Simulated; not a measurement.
# EuMg: parallel and opposed starts, part 2 of 2

Aim: find out whether EuMg carries moments, and which collinear order costs least.

Plane-wave spin-polarised DFT; first run at PBEsol with U = 6 eV on Eu f; each input names its own settings.

So far, largest site moment (μB): step 2 (run 1 (ferro ++)) 7.03; step 3 (order 2, typed as antiferro +−) 7.06; step 4 (order 3, typed as antiferro q=(1/2,0,0) +−+−) 7.03.

## Step 5: Order 4, typed as antiferro q=(0,1/2,1/2) +−+−

Level of this step: PBEsol with U = 6 eV on Eu f; plane-wave spin-polarised DFT, collinear, default PAW files, self-consistent single point.

The density is converged from the given moments; the state reached depends on that start.

This order needs a doubled cell of 8 atoms.

This run holds the same structure in another cell (a 11.701 → 5.851 Å, b 4.105 → 8.211 Å, c 5.853 → 7.149 Å, α 90.0 → 55.0°).

The input, input.yaml:

```yaml
crystal:
  lattice:
    - [5.850505, 0.0, 0.0]
    - [0.0, 8.210556, 0.0]
    - [0.0, 4.105278, 5.853265]
  atoms:
    - { symbol: Eu, position: [0.75, 0.866045, 0.26791], spin: 7.0 }
    - { symbol: Eu, position: [0.75, 0.366045, 0.26791], spin: -7.0 }
    - { symbol: Eu, position: [0.25, 0.633955, 0.73209], spin: 7.0 }
    - { symbol: Eu, position: [0.25, 0.133955, 0.73209], spin: -7.0 }
    - { symbol: Mg, position: [0.75, 0.863055, 0.77389] }
    - { symbol: Mg, position: [0.75, 0.363055, 0.77389] }
    - { symbol: Mg, position: [0.25, 0.136945, 0.22611] }
    - { symbol: Mg, position: [0.25, 0.636945, 0.22611] }
magnetization:
  spin_polarized: true
kpoints:
  mp_grid: { grid: [7, 7, 7] }
hamiltonian:
  xc: pbesol
  hubbard:
    sites: [{ species: Eu, l: f, u_eff: 6.0 }]
    projectors: ortho-atomic
scf:
  occupations: { method: fermi_dirac, width: 0.1 }
  lower_state_search: "off"
checkpoint:
  write: ground.run
  compress: false
  write_wavefunctions: false
  write_every: 100000
```

Started as:

```console
> dft run input.yaml --threads 4 --pin off --max-ram 8192MiB --backend cpu --events-out ev --progress --plain --runs-dir out
```

Numbers of over 12 decimals in the logs are rounded to 6 here.

The log of the run:

```text
[...]
Crystal: 8 atoms, lattice volume = 281.167 Å³
Basis set: ecut = 420 eV, 5453 PW (Γ)
Bands: 82, of which v1, the nominal top of the filled ones, is band 54 counted from 1 (53 counted from 0)
Symmetry: 8 space group operations
[...]
k-points: 64 of 343
[...]
Starting moments: Σ|m| = 28 μB on 4 of 8 sites
[...]
Free energy (F): -42305.510113 eV
[...]
Internal energy: -42305.294003 eV  (E = F + TS)
E sigma→0 (E₀):  -42305.402058 eV
Entropy (-TS):   -0.216110 eV (-27.014 meV/atom)
Fermi energy:    6.868982 eV
[...]
Occupation matrices written to <dir>
[key lines of the parts left out:]
SCF converged after 14 iterations
Magnetization: 0.0000 μB (54.0000 up, 54.0000 down)
```

Elapsed: 55 s, on 4 threads of Arm Neoverse V1, shared host; peak memory 2.4 GiB; 3.6 min of CPU time.

The run ends antiferromagnetic, with moments up to 7.04 μB, 2.18 meV an atom below the first run in free energy.

## Step 6: Order 5, typed as antiferro q=(0,1/2,1/2) +−−+

A self-consistent run from these starting moments shows which magnetic state they lead to.

The cell is doubled to 8 atoms to hold this order.

Edit input.yaml of step 5 so:

```diff
@@ -8,4 +8,4 @@
     - { symbol: Eu, position: [0.75, 0.366045, 0.26791], spin: -7.0 }
-    - { symbol: Eu, position: [0.25, 0.633955, 0.73209], spin: 7.0 }
-    - { symbol: Eu, position: [0.25, 0.133955, 0.73209], spin: -7.0 }
+    - { symbol: Eu, position: [0.25, 0.633955, 0.73209], spin: -7.0 }
+    - { symbol: Eu, position: [0.25, 0.133955, 0.73209], spin: 7.0 }
     - { symbol: Mg, position: [0.75, 0.863055, 0.77389] }
```

The log of the run:

```text
[...]
Crystal: 8 atoms, lattice volume = 281.167 Å³
Basis set: ecut = 420 eV, 5453 PW (Γ)
Bands: 82, of which v1, the nominal top of the filled ones, is band 54 counted from 1 (53 counted from 0)
Symmetry: 8 space group operations
[...]
k-points: 64 of 343
[...]
Starting moments: Σ|m| = 28 μB on 4 of 8 sites
[...]
Free energy (F): -42305.488043 eV
[...]
Internal energy: -42305.270377 eV  (E = F + TS)
E sigma→0 (E₀):  -42305.379210 eV
Entropy (-TS):   -0.217666 eV (-27.208 meV/atom)
Fermi energy:    6.869165 eV
[...]
Occupation matrices written to <dir>
[key lines of the parts left out:]
SCF converged after 14 iterations
Magnetization: 0.0000 μB (54.0000 up, 54.0000 down)
```

Wall time 54 s (4 threads); peak memory 2.4 GiB; 3.5 min of CPU time.

The run ends antiferromagnetic, with moments up to 7.02 μB, 0.580 meV an atom above the first run in free energy.

## Step 7: The states side by side

Lowest of the starts tried; no proof of the ground state. Ranking, by row:

```tsv
typed order	final state	order kept	energy over the lowest (meV an atom)	energy (meV a magnetic atom)	largest moment (μB)	net moment (μB a cell)	atoms
antiferro +-	antiferromagnetic	yes	0	0	7.056	0	4
antiferro q=(0,1/2,1/2) +-+-	antiferromagnetic	yes	4.335	8.671	7.039	0	8
antiferro q=(1/2,0,0) +-+-	antiferromagnetic	yes	5.688	11.38	7.033	0	8
ferro ++	ferromagnetic	yes	6.514	13.03	7.034	14.68	4
antiferro q=(0,1/2,1/2) +--+	antiferromagnetic	yes	7.094	14.19	7.023	0	8
```

## Step 8: Against a Heisenberg model

Couplings from a run on the lowest state (constrained moments), for some of the shells:

```tsv
pair	distance (Å)	mean J (meV)	range within the shell (meV)
Eu–Eu	3.99	0.345	0
Eu–Eu	4.11	-0.00804	0
Eu–Eu	4.29	-0.574	0
Eu–Eu	5.73	-0.505	0
Eu–Eu	5.85	-0.437	0.020
Eu–Eu	5.94	-0.335	0
Eu–Eu	7.15	0.714	0.017
Eu–Eu	8.21	0.235	0
Eu–Eu	8.28	0.225	0
Eu–Eu	10.06	-0.0925	0
Eu–Eu	10.08	-0.0884	0
```

With E = −Σ J e·e over ordered pairs, summed pair by pair out to 11.66 Å, the orders cost (meV a magnetic atom):

```tsv
typed order	self-consistent	from the couplings
antiferro +-	0.0	0.0
antiferro q=(0,1/2,1/2) +-+-	8.7	7.7
antiferro q=(1/2,0,0) +-+-	11.4	10.0
ferro ++	13.0	10.6
antiferro q=(0,1/2,1/2) +--+	14.2	13.2
```

## Step 9: Results

```yaml
lowest_state_found: antiferromagnetic (typed antiferro +−)
largest_site_moment_in_that_state: 7.06 μB
net_moment_a_cell_in_that_state: 0 μB
next_state: antiferromagnetic, 8.67 meV a magnetic atom higher
```

What this shows: Of the runs that finished, the antiferromagnetic state from the start «antiferro +−» lies lowest, with moments up to 7.06 μB, 8.7 meV a magnetic atom below the next, another antiferromagnetic state. The moments on Eu change by no more than 1 % between the orders, so they keep their size. The couplings rank the orders as the self-consistent runs do; the largest miss is 2.38 meV, on an order at 13.0 meV.

What this leaves open: The k meshes of the cells are not all equivalent, which blurs small differences. Only free energies at a smearing of 0.1 eV are compared; with states at the Fermi level the differences shift at zero width. Only the starts of this study were tried; further patterns, canted and longer-period orders are not in the ranking. The cell is a computed entry of a database, at its computed volume; whether it is the phase that this substance takes at low temperature was not checked, so the results belong to this structure alone. The program's own search for lower states was off in the run that this rests on. The 4f shell is half filled, so it carries no orbital moment to first order.

[Logs and program files are shortened in this print: banners, set-up blocks, solver, clock and traceback lines can be left out without a mark of their own.]

[Logs are printed without paths, hosts, clocks, repeated set-up lines and the standing remarks that a program may print on its own settings, such as how far it seeks lower states.]

[Hosts, paths, dates, database ids (printed as entryN), source tags and the programs' standing remarks are cut or masked in the printed files.]

[Where a cell is said to come from a database of computed structures, the database is the Materials Project.]
